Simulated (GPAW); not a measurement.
Records of electronic-structure calculations.

```cif
data_cs2o
_symmetry_space_group_name_H-M 'R-3m:H'
_symmetry_Int_Tables_number 166
_cell_length_a 4.2560
_cell_length_b 4.2560
_cell_length_c 18.9900
_cell_angle_alpha 90.000
_cell_angle_beta 90.000
_cell_angle_gamma 120.000
_cell_volume 297.89
loop_
_atom_site_label
_atom_site_type_symbol
_atom_site_symmetry_multiplicity
_atom_site_Wyckoff_symbol
_atom_site_fract_x
_atom_site_fract_y
_atom_site_fract_z
_atom_site_occupancy
Cs1 Cs 6 c 0.33333 0.66667 0.92267 1
O1 O 3 a 0.00000 0.00000 0.00000 1
_calc_subject 'Cs2O (R-3m): one start, several treatments of the self-energy'
_calc_method 'DFT, LDA, plane waves, PAW (and 3 further levels or steps)'
_calc_program 'GPAW 26.7.0'
_calc_settings_of_one_run 'cutoff 600 eV, GPAW PAW setups 1.2.1 data release, 4×4×4 k-mesh, nbands 235'
_calc_cost '6 runs, 20 min in all on 4 MPI ranks of Arm Neoverse V1, shared host (the runs of this entry)'
_calc_notes 'The cell and positions come from the Crystallography Open Database and are kept as given unless a step says otherwise. Limits: no spin-orbit coupling. Bands and cutoff are finite, so the gap is not at the basis limit. The miss can reach some tenths of an eV and take either sign; the mesh is an error of its own. The program warns of a poor linear fit in the extrapolation of some level, so the extrapolated values are rough.'
_calc_g0w0_godby_needs_plasmon_pole '1.632 eV'
_calc_one_shot_hse06 '2.658 eV'
_calc_g0w0_extrapolated_in_the_cutoff '1.884 eV'
_calc_one_shot_hartree_fock '9.399 eV'
_calc_g0w0_full_frequency_hilbert_transform '1.652 eV'
_calc_known_limits 'not at the basis limit; no spin-orbit coupling'
```

[Paths, hosts, dates, memory and timing lines, banners, echoed tables and standing remarks are left out of the program output.]

[Logs are printed without paths, hosts, clocks, repeated set-up lines and the standing remarks that a program may print on its own settings, such as how far it seeks lower states.]

[Runs of the session that timed out or met a known fault of the program may be left out.]

[Hosts, paths, dates, database ids (printed as entryN), source tags and the programs' standing remarks are cut or masked in the printed files.]
